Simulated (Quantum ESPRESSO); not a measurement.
# BaO (Fm-3m): converging a phonon run, part 4 of 8

Aim: how the phonons of BaO (Fm-3m) move with one setting, and at what cost.

Quantum ESPRESSO 7.5; DFT LDA, scalar-relativistic, plane waves, PseudoDojo norm-conserving pseudopotentials.

So far. Step 18 (Linear response at Γ, cutoff 105 Ry): The highest optical mode without the LO-TO term lies at 97.9 cm⁻¹, +0.0 from the run before. Step 19 (The series together: ecutwfc): The loosest runs are far off; in its optical modes the run next to the reference lies 0.01 cm⁻¹ from it. The relaxed cell has a = 5.452 Å (conventional setting).

The database entry behind the starting cell differs from later determinations by our own check (about 0.7 % short), so it need not match the best structure at ambient conditions.

### 21. Linear response at Γ, k mesh 2×2×2

The response is a sum over the zone, so the k mesh is scanned at a fixed cell.

It starts from a fresh copy of the ground state of step 20.

ph.in

```
phonons
&inputph
   prefix = 'x'
   outdir = './tmp'
   fildyn = 's.dyn'
   tr2_ph = 1.0d-18
   epsil = .true.
/
0.000000000000 0.000000000000 0.000000000000
```

The run is started by

```
$ OMP_NUM_THREADS=1 mpirun -n 8 ph.x -nk 2 -in ph.in > ph.out
```

Output:

```text
[banners, grids, parts of the stress and lines that vanish by symmetry left out]
[banner, memory and clock lines left out]
Program PHONON v.7.5

[...]
Exchange-correlation= PW
                           (   1   4   0   0   0   0   0)
[...]
kinetic-energy cut-off    =      84.0000  Ry
     charge density cut-off    =     336.0000  Ry
     convergence threshold     =      1.0E-18
[...]
Exchange-correlation= PW
                           (   1   4   0   0   0   0   0)
[...]
q = (   0.0000000   0.0000000   0.0000000 )
     49 Sym.Ops. (with q -> -q+G )
     G cutoff =  903.3908  (   7120 G-vectors)     FFT grid: ( 45, 45, 45)
     number of k points=     3
[...]
Mode symmetry, O_h (m-3m)  point group:
[...]
Dielectric constant
[...]
End of electric fields calculation
          Dielectric constant in cartesian axis
          (       8.302262560      -0.000000000      -0.000000000 )
[...]
Ey  (       -0.00000        4.73459        0.00000 )
      Ez  (       -0.00000        0.00000        4.73459 )
           atom    2  O     Mean Z*:       -5.73621
      Ex  (       -5.73621       -0.00000       -0.00000 )
      Ey  (       -0.00000       -5.73621        0.00000 )
      Ez  (       -0.00000        0.00000       -5.73621 )
          Effective charges Sum: Mean:       -1.00162
[...]
Effective charges (d Force / dE) in cartesian axis with asr applied:
           atom    1  Ba    Mean Z*:        5.23540
[...]
atom    2  O     Mean Z*:       -5.23540
[...]
q = (    0.000000000   0.000000000   0.000000000 )
[...]
freq (    1) =      -9.912202 [THz] =    -330.635461 [cm-1]
     freq (    2) =      -9.912202 [THz] =    -330.635461 [cm-1]
     freq (    3) =      -9.912202 [THz] =    -330.635461 [cm-1]
     freq (    4) =      -0.006499 [THz] =      -0.216792 [cm-1]
     freq (    5) =      -0.006499 [THz] =      -0.216792 [cm-1]
     freq (    6) =      -0.006499 [THz] =      -0.216792 [cm-1]
[...]
Mode symmetry, O_h (m-3m)  point group:
     freq (   1-   3) =       -330.6  [cm-1]   --> T_1u G_15  G_4- I
     freq (   4-   6) =         -0.2  [cm-1]   --> T_1u G_15  G_4- I
```

Run time: 31 s. Hardware: 8 MPI ranks of Intel Xeon at 2.70GHz, shared host; 4.1 min of CPU time.

### 22. Self-consistent run for the response, k mesh 3×3×3

scf.in

```
&control
   calculation = 'scf'
   prefix = 'x'
   outdir = './tmp'
   pseudo_dir = './pseudo'
   tprnfor = .true.
   tstress = .true.
/
&system
   ibrav = 2
   celldm(1) = 10.30262882
   nat = 2
   ntyp = 2
   ecutwfc = 84.0
   occupations = 'fixed'
   nbnd = 10
/
&electrons
   conv_thr = 1.0d-12
   mixing_beta = 0.7
   electron_maxstep = 100
/
ATOMIC_SPECIES
 Ba    137.3270  Ba.upf
 O      15.9990  O.upf
ATOMIC_POSITIONS crystal
 Ba     0.000000000   0.000000000   0.000000000
 O      0.500000000   0.500000000   0.500000000
K_POINTS automatic
 3 3 3 0 0 0
```

The run is started by

```
$ OMP_NUM_THREADS=1 mpirun -n 8 pw.x -nk 4 -in scf.in > scf.out
```

Output:

```text
[banners, grids, parts of the stress and lines that vanish by symmetry left out]
[banner, memory and clock lines left out]
Program PWSCF v.7.5

[...]
kinetic-energy cutoff     =      84.0000  Ry
     charge density cutoff     =     336.0000  Ry
     scf convergence threshold =      1.0E-12
[...]
Exchange-correlation= SLA  PW   NOGX NOGC
                           (   1   4   0   0   0   0   0)
[...]
48 Sym. Ops., with inversion, found
[...]
number of k points=     4
[...]
End of self-consistent calculation
[...]
highest occupied, lowest unoccupied level (ev):     8.7054   11.1257
!    total energy              =     -89.57397723 Ry
[...]
convergence has been achieved in  14 iterations
[...]
atom    1 type  1   force =    -0.00000000   -0.00000000    0.00000000
     atom    2 type  2   force =     0.00000000    0.00000000    0.00000000
     Total force =     0.000000     Total SCF correction =     0.000000
[...]
total   stress  (Ry/bohr**3)                   (kbar)     P=        0.38
[...]
XML data file, charge density, pseudopotentials, collected wavefunctions
```

Run time: 2.9 s. Hardware: 8 MPI ranks.

### 23. Zone-centre response, k mesh 3×3×3

It starts from a fresh copy of the ground state of step 22.

ph.in is that of step 21.

The run is started by

```
$ OMP_NUM_THREADS=1 mpirun -n 8 ph.x -nk 4 -in ph.in > ph.out
```

Output:

```text
[banners, grids, parts of the stress and lines that vanish by symmetry left out]
[banner, memory and clock lines left out]
Program PHONON v.7.5

[...]
Exchange-correlation= PW
                           (   1   4   0   0   0   0   0)
[...]
kinetic-energy cut-off    =      84.0000  Ry
     charge density cut-off    =     336.0000  Ry
     convergence threshold     =      1.0E-18
[...]
Exchange-correlation= PW
                           (   1   4   0   0   0   0   0)
[...]
q = (   0.0000000   0.0000000   0.0000000 )
     49 Sym.Ops. (with q -> -q+G )
     G cutoff =  903.3908  (  14237 G-vectors)     FFT grid: ( 45, 45, 45)
     number of k points=     4
[...]
Mode symmetry, O_h (m-3m)  point group:
[...]
Dielectric constant
[...]
End of electric fields calculation
          Dielectric constant in cartesian axis
          (       4.979669534       0.000000000       0.000000000 )
[...]
Ey  (        0.00000        3.02214        0.00000 )
      Ez  (       -0.00000        0.00000        3.02214 )
           atom    2  O     Mean Z*:       -3.25699
      Ex  (       -3.25699       -0.00000       -0.00000 )
      Ey  (       -0.00000       -3.25699        0.00000 )
      Ez  (       -0.00000        0.00000       -3.25699 )
          Effective charges Sum: Mean:       -0.23486
[...]
Effective charges (d Force / dE) in cartesian axis with asr applied:
           atom    1  Ba    Mean Z*:        3.13956
[...]
atom    2  O     Mean Z*:       -3.13956
[...]
q = (    0.000000000   0.000000000   0.000000000 )
[...]
freq (    1) =      -1.885131 [THz] =     -62.881211 [cm-1]
     freq (    2) =      -1.885131 [THz] =     -62.881211 [cm-1]
     freq (    3) =      -1.885131 [THz] =     -62.881211 [cm-1]
     freq (    4) =      -0.024424 [THz] =      -0.814701 [cm-1]
     freq (    5) =      -0.024424 [THz] =      -0.814701 [cm-1]
     freq (    6) =      -0.024424 [THz] =      -0.814701 [cm-1]
[...]
Mode symmetry, O_h (m-3m)  point group:
     freq (   1-   3) =        -62.9  [cm-1]   --> T_1u G_15  G_4- I
     freq (   4-   6) =         -0.8  [cm-1]   --> T_1u G_15  G_4- I
```

Wall time 32 s (8 MPI ranks); 4.2 min of CPU time.

### 24. Ground state, k mesh 4×4×4

Edit scf.in of step 22 so:

```diff
@@ -29,2 +29,2 @@
 K_POINTS automatic
- 3 3 3 0 0 0
+ 4 4 4 0 0 0
```

The run is started by

```
$ OMP_NUM_THREADS=1 mpirun -n 8 pw.x -nk 8 -in scf.in > scf.out
```

Output:

```text
[banners, grids, parts of the stress and lines that vanish by symmetry left out]
[banner, memory and clock lines left out]
Program PWSCF v.7.5

[...]
kinetic-energy cutoff     =      84.0000  Ry
     charge density cutoff     =     336.0000  Ry
     scf convergence threshold =      1.0E-12
[...]
Exchange-correlation= SLA  PW   NOGX NOGC
                           (   1   4   0   0   0   0   0)
[...]
48 Sym. Ops., with inversion, found
[...]
number of k points=     8
[...]
End of self-consistent calculation
[...]
highest occupied, lowest unoccupied level (ev):     8.9616   10.6521
!    total energy              =     -89.57518265 Ry
[...]
convergence has been achieved in  14 iterations
[...]
atom    1 type  1   force =     0.00000000    0.00000000    0.00000000
     atom    2 type  2   force =     0.00000000    0.00000000    0.00000000
     Total force =     0.000000     Total SCF correction =     0.000000
[...]
total   stress  (Ry/bohr**3)                   (kbar)     P=        0.19
[...]
XML data file, charge density, pseudopotentials, collected wavefunctions
```

Elapsed: 3.8 s, on 8 MPI ranks; 28 s of CPU time.

### 25. Linear response at Γ, k mesh 4×4×4

It starts from a fresh copy of the ground state of step 24.

ph.in is that of step 23.

The run is started by

```
$ OMP_NUM_THREADS=1 mpirun -n 8 ph.x -nk 8 -in ph.in > ph.out
```

Output:

```text
[banners, grids, parts of the stress and lines that vanish by symmetry left out]
[banner, memory and clock lines left out]
Program PHONON v.7.5

[...]
Exchange-correlation= PW
                           (   1   4   0   0   0   0   0)
[...]
kinetic-energy cut-off    =      84.0000  Ry
     charge density cut-off    =     336.0000  Ry
     convergence threshold     =      1.0E-18
[...]
Exchange-correlation= PW
                           (   1   4   0   0   0   0   0)
[...]
q = (   0.0000000   0.0000000   0.0000000 )
     49 Sym.Ops. (with q -> -q+G )
     G cutoff =  903.3908  (  28475 G-vectors)     FFT grid: ( 45, 45, 45)
     number of k points=     8
[...]
Mode symmetry, O_h (m-3m)  point group:
[...]
Dielectric constant
[...]
End of electric fields calculation
          Dielectric constant in cartesian axis
          (       4.579297218       0.000000000       0.000000000 )
[...]
Ey  (        0.00000        2.87241       -0.00000 )
      Ez  (       -0.00000       -0.00000        2.87241 )
           atom    2  O     Mean Z*:       -2.93711
      Ex  (       -2.93711       -0.00000        0.00000 )
      Ey  (       -0.00000       -2.93711        0.00000 )
      Ez  (        0.00000       -0.00000       -2.93711 )
          Effective charges Sum: Mean:       -0.06470
[...]
Effective charges (d Force / dE) in cartesian axis with asr applied:
           atom    1  Ba    Mean Z*:        2.90476
[...]
atom    2  O     Mean Z*:       -2.90476
[...]
q = (    0.000000000   0.000000000   0.000000000 )
[...]
freq (    1) =       0.017099 [THz] =       0.570357 [cm-1]
     freq (    2) =       0.017099 [THz] =       0.570357 [cm-1]
     freq (    3) =       0.017099 [THz] =       0.570357 [cm-1]
     freq (    4) =       2.365241 [THz] =      78.895950 [cm-1]
     freq (    5) =       2.365241 [THz] =      78.895950 [cm-1]
     freq (    6) =       2.365241 [THz] =      78.895950 [cm-1]
[...]
Mode symmetry, O_h (m-3m)  point group:
     freq (   1-   3) =          0.6  [cm-1]   --> T_1u G_15  G_4- I
     freq (   4-   6) =         78.9  [cm-1]   --> T_1u G_15  G_4- I
```

It took 42 s on 8 MPI ranks.

### 26. Ground state, k mesh 6×6×6

Edit scf.in of step 24 so:

```diff
@@ -29,2 +29,2 @@
 K_POINTS automatic
- 4 4 4 0 0 0
+ 6 6 6 0 0 0
```

The run is started by

```
$ OMP_NUM_THREADS=1 mpirun -n 8 pw.x -nk 8 -in scf.in > scf.out
```

Output:

```text
[banners, grids, parts of the stress and lines that vanish by symmetry left out]
[banner, memory and clock lines left out]
Program PWSCF v.7.5

[...]
kinetic-energy cutoff     =      84.0000  Ry
     charge density cutoff     =     336.0000  Ry
     scf convergence threshold =      1.0E-12
[...]
Exchange-correlation= SLA  PW   NOGX NOGC
                           (   1   4   0   0   0   0   0)
[...]
48 Sym. Ops., with inversion, found
[...]
number of k points=    16
[...]
End of self-consistent calculation
[...]
highest occupied, lowest unoccupied level (ev):     8.9552   10.6523
!    total energy              =     -89.57545229 Ry
[...]
convergence has been achieved in  20 iterations
[...]
atom    1 type  1   force =     0.00000000    0.00000000    0.00000000
     atom    2 type  2   force =     0.00000000   -0.00000000    0.00000000
     Total force =     0.000000     Total SCF correction =     0.000000
[...]
total   stress  (Ry/bohr**3)                   (kbar)     P=       -0.08
[...]
XML data file, charge density, pseudopotentials, collected wavefunctions
```

It took 5.3 s on 8 MPI ranks.

### 27. Linear response at Γ, k mesh 6×6×6

It starts from a fresh copy of the ground state of step 26.

ph.in is that of step 25.

The run is started by

```
$ OMP_NUM_THREADS=1 mpirun -n 8 ph.x -nk 8 -in ph.in > ph.out
```

Output:

```text
[banners, grids, parts of the stress and lines that vanish by symmetry left out]
[banner, memory and clock lines left out]
Program PHONON v.7.5

[...]
Exchange-correlation= PW
                           (   1   4   0   0   0   0   0)
[...]
kinetic-energy cut-off    =      84.0000  Ry
     charge density cut-off    =     336.0000  Ry
     convergence threshold     =      1.0E-18
[...]
Exchange-correlation= PW
                           (   1   4   0   0   0   0   0)
[...]
q = (   0.0000000   0.0000000   0.0000000 )
     49 Sym.Ops. (with q -> -q+G )
     G cutoff =  903.3908  (  28475 G-vectors)     FFT grid: ( 45, 45, 45)
     number of k points=    16
[...]
Mode symmetry, O_h (m-3m)  point group:
[...]
Dielectric constant
[...]
End of electric fields calculation
          Dielectric constant in cartesian axis
          (       4.357295165      -0.000000000       0.000000000 )
[...]
Ey  (       -0.00000        2.80326       -0.00000 )
      Ez  (       -0.00000        0.00000        2.80326 )
           atom    2  O     Mean Z*:       -2.80813
      Ex  (       -2.80813        0.00000       -0.00000 )
      Ey  (       -0.00000       -2.80813        0.00000 )
      Ez  (       -0.00000        0.00000       -2.80813 )
          Effective charges Sum: Mean:       -0.00487
[...]
Effective charges (d Force / dE) in cartesian axis with asr applied:
           atom    1  Ba    Mean Z*:        2.80570
[...]
atom    2  O     Mean Z*:       -2.80570
[...]
q = (    0.000000000   0.000000000   0.000000000 )
[...]
freq (    1) =      -0.016465 [THz] =      -0.549220 [cm-1]
     freq (    2) =      -0.016465 [THz] =      -0.549220 [cm-1]
     freq (    3) =      -0.016465 [THz] =      -0.549220 [cm-1]
     freq (    4) =       2.904247 [THz] =      96.875257 [cm-1]
     freq (    5) =       2.904247 [THz] =      96.875257 [cm-1]
     freq (    6) =       2.904247 [THz] =      96.875257 [cm-1]
[...]
Mode symmetry, O_h (m-3m)  point group:
     freq (   1-   3) =         -0.5  [cm-1]   --> T_1u G_15  G_4- I
     freq (   4-   6) =         96.9  [cm-1]   --> T_1u G_15  G_4- I
```

Elapsed: 44 s, on 8 MPI ranks; 5.8 min of CPU time.

### 28. Self-consistent run for the response, k mesh 8×8×8

Edit scf.in of step 26 so:

```diff
@@ -29,2 +29,2 @@
 K_POINTS automatic
- 6 6 6 0 0 0
+ 8 8 8 0 0 0
```

The run is started by

```
$ OMP_NUM_THREADS=1 mpirun -n 8 pw.x -nk 8 -in scf.in > scf.out
```

Output:

```text
[banners, grids, parts of the stress and lines that vanish by symmetry left out]
[banner, memory and clock lines left out]
Program PWSCF v.7.5

[...]
kinetic-energy cutoff     =      84.0000  Ry
     charge density cutoff     =     336.0000  Ry
     scf convergence threshold =      1.0E-12
[...]
Exchange-correlation= SLA  PW   NOGX NOGC
                           (   1   4   0   0   0   0   0)
[...]
48 Sym. Ops., with inversion, found
[...]
number of k points=    29
[...]
End of self-consistent calculation
[...]
highest occupied, lowest unoccupied level (ev):     8.9548   10.6523
!    total energy              =     -89.57546102 Ry
[...]
convergence has been achieved in  19 iterations
[...]
atom    1 type  1   force =    -0.00000000   -0.00000000    0.00000000
     atom    2 type  2   force =     0.00000000    0.00000000   -0.00000000
     Total force =     0.000000     Total SCF correction =     0.000000
[...]
total   stress  (Ry/bohr**3)                   (kbar)     P=       -0.09
[...]
XML data file, charge density, pseudopotentials, collected wavefunctions
```

Elapsed: 9.6 s, on 8 MPI ranks; 74 s of CPU time.

### 29. Zone-centre response, k mesh 8×8×8

It starts from a fresh copy of the ground state of step 28.

ph.in is that of step 27.

The run is started by

```
$ OMP_NUM_THREADS=1 mpirun -n 8 ph.x -nk 8 -in ph.in > ph.out
```

Output:

```text
[banners, grids, parts of the stress and lines that vanish by symmetry left out]
[banner, memory and clock lines left out]
Program PHONON v.7.5

[...]
Exchange-correlation= PW
                           (   1   4   0   0   0   0   0)
[...]
kinetic-energy cut-off    =      84.0000  Ry
     charge density cut-off    =     336.0000  Ry
     convergence threshold     =      1.0E-18
[...]
Exchange-correlation= PW
                           (   1   4   0   0   0   0   0)
[...]
q = (   0.0000000   0.0000000   0.0000000 )
     49 Sym.Ops. (with q -> -q+G )
     G cutoff =  903.3908  (  28475 G-vectors)     FFT grid: ( 45, 45, 45)
     number of k points=    29
[...]
Mode symmetry, O_h (m-3m)  point group:
[...]
Dielectric constant
[...]
End of electric fields calculation
          Dielectric constant in cartesian axis
          (       4.332444076       0.000000000       0.000000000 )
[...]
Ey  (       -0.00000        2.79687        0.00000 )
      Ez  (       -0.00000        0.00000        2.79687 )
           atom    2  O     Mean Z*:       -2.79763
      Ex  (       -2.79763       -0.00000        0.00000 )
      Ey  (       -0.00000       -2.79763        0.00000 )
      Ez  (       -0.00000        0.00000       -2.79763 )
          Effective charges Sum: Mean:       -0.00076
[...]
Effective charges (d Force / dE) in cartesian axis with asr applied:
           atom    1  Ba    Mean Z*:        2.79725
[...]
atom    2  O     Mean Z*:       -2.79725
[...]
q = (    0.000000000   0.000000000   0.000000000 )
[...]
freq (    1) =       0.036144 [THz] =       1.205625 [cm-1]
     freq (    2) =       0.036144 [THz] =       1.205625 [cm-1]
     freq (    3) =       0.036144 [THz] =       1.205625 [cm-1]
     freq (    4) =       2.934467 [THz] =      97.883290 [cm-1]
     freq (    5) =       2.934467 [THz] =      97.883290 [cm-1]
     freq (    6) =       2.934467 [THz] =      97.883290 [cm-1]
[...]
Mode symmetry, O_h (m-3m)  point group:
     freq (   1-   3) =          1.2  [cm-1]   --> T_1u G_15  G_4- I
     freq (   4-   6) =         97.9  [cm-1]   --> T_1u G_15  G_4- I
```

Run time: 2.1 min. Hardware: 8 MPI ranks; 17 min of CPU time.

### 30. Zone-centre response, k mesh 12×12×12

It starts from a fresh copy of the ground state of step 4.

ph.in is that of step 29.

Output:

```text
[banners, grids, parts of the stress and lines that vanish by symmetry left out]
[banner, memory and clock lines left out]
Program PHONON v.7.5

[...]
Exchange-correlation= PW
                           (   1   4   0   0   0   0   0)
[...]
kinetic-energy cut-off    =      84.0000  Ry
     charge density cut-off    =     336.0000  Ry
     convergence threshold     =      1.0E-18
[...]
Exchange-correlation= PW
                           (   1   4   0   0   0   0   0)
[...]
q = (   0.0000000   0.0000000   0.0000000 )
     49 Sym.Ops. (with q -> -q+G )
     G cutoff =  903.3908  (  28475 G-vectors)     FFT grid: ( 45, 45, 45)
     number of k points=    72
[...]
Mode symmetry, O_h (m-3m)  point group:
[...]
Dielectric constant
[...]
End of electric fields calculation
          Dielectric constant in cartesian axis
          (       4.328509947       0.000000000      -0.000000000 )
[...]
Ey  (        0.00000        2.79628       -0.00000 )
      Ez  (        0.00000       -0.00000        2.79628 )
           atom    2  O     Mean Z*:       -2.79645
      Ex  (       -2.79645       -0.00000       -0.00000 )
      Ey  (       -0.00000       -2.79645        0.00000 )
      Ez  (       -0.00000        0.00000       -2.79645 )
          Effective charges Sum: Mean:       -0.00016
[...]
Effective charges (d Force / dE) in cartesian axis with asr applied:
           atom    1  Ba    Mean Z*:        2.79637
[...]
atom    2  O     Mean Z*:       -2.79637
[...]
q = (    0.000000000   0.000000000   0.000000000 )
[...]
freq (    1) =       0.024869 [THz] =       0.829555 [cm-1]
     freq (    2) =       0.024869 [THz] =       0.829555 [cm-1]
     freq (    3) =       0.024869 [THz] =       0.829555 [cm-1]
     freq (    4) =       2.935693 [THz] =      97.924181 [cm-1]
     freq (    5) =       2.935693 [THz] =      97.924181 [cm-1]
     freq (    6) =       2.935693 [THz] =      97.924181 [cm-1]
[...]
Mode symmetry, O_h (m-3m)  point group:
     freq (   1-   3) =          0.8  [cm-1]   --> T_1u G_15  G_4- I
     freq (   4-   6) =         97.9  [cm-1]   --> T_1u G_15  G_4- I
```

It took 3.5 min on 8 MPI ranks; 28 min of CPU time.

The highest optical mode without the LO-TO term lies at 97.9 cm⁻¹, +0.0 from the run before.

### 31. Ground state, k mesh 16×16×16

Edit scf.in of step 28 so:

```diff
@@ -29,2 +29,2 @@
 K_POINTS automatic
- 8 8 8 0 0 0
+ 16 16 16 0 0 0
```

The run is started by

```
$ OMP_NUM_THREADS=1 mpirun -n 8 pw.x -nk 8 -in scf.in > scf.out
```

Output:

```text
[banners, grids, parts of the stress and lines that vanish by symmetry left out]
[banner, memory and clock lines left out]
Program PWSCF v.7.5

[...]
kinetic-energy cutoff     =      84.0000  Ry
     charge density cutoff     =     336.0000  Ry
     scf convergence threshold =      1.0E-12
[...]
Exchange-correlation= SLA  PW   NOGX NOGC
                           (   1   4   0   0   0   0   0)
[...]
48 Sym. Ops., with inversion, found
[...]
number of k points=   145
[...]
End of self-consistent calculation
[...]
highest occupied, lowest unoccupied level (ev):     8.9548   10.6523
!    total energy              =     -89.57546161 Ry
[...]
convergence has been achieved in  16 iterations
[...]
atom    1 type  1   force =    -0.00000000   -0.00000000    0.00000000
     atom    2 type  2   force =    -0.00000000   -0.00000000    0.00000000
     Total force =     0.000000     Total SCF correction =     0.000000
[...]
total   stress  (Ry/bohr**3)                   (kbar)     P=       -0.09
[...]
XML data file, charge density, pseudopotentials, collected wavefunctions
```

Elapsed: 41 s, on 8 MPI ranks; 5.4 min of CPU time.

[end of part 4 of 8]

[Host names and launcher messages were left out of these logs when they were recorded.]

[Logs are printed without paths, hosts, clocks, repeated set-up lines and the standing remarks that a program may print on its own settings, such as how far it seeks lower states.]

[Hosts, paths, dates, database ids (printed as entryN), source tags and the programs' standing remarks are cut or masked in the printed files.]
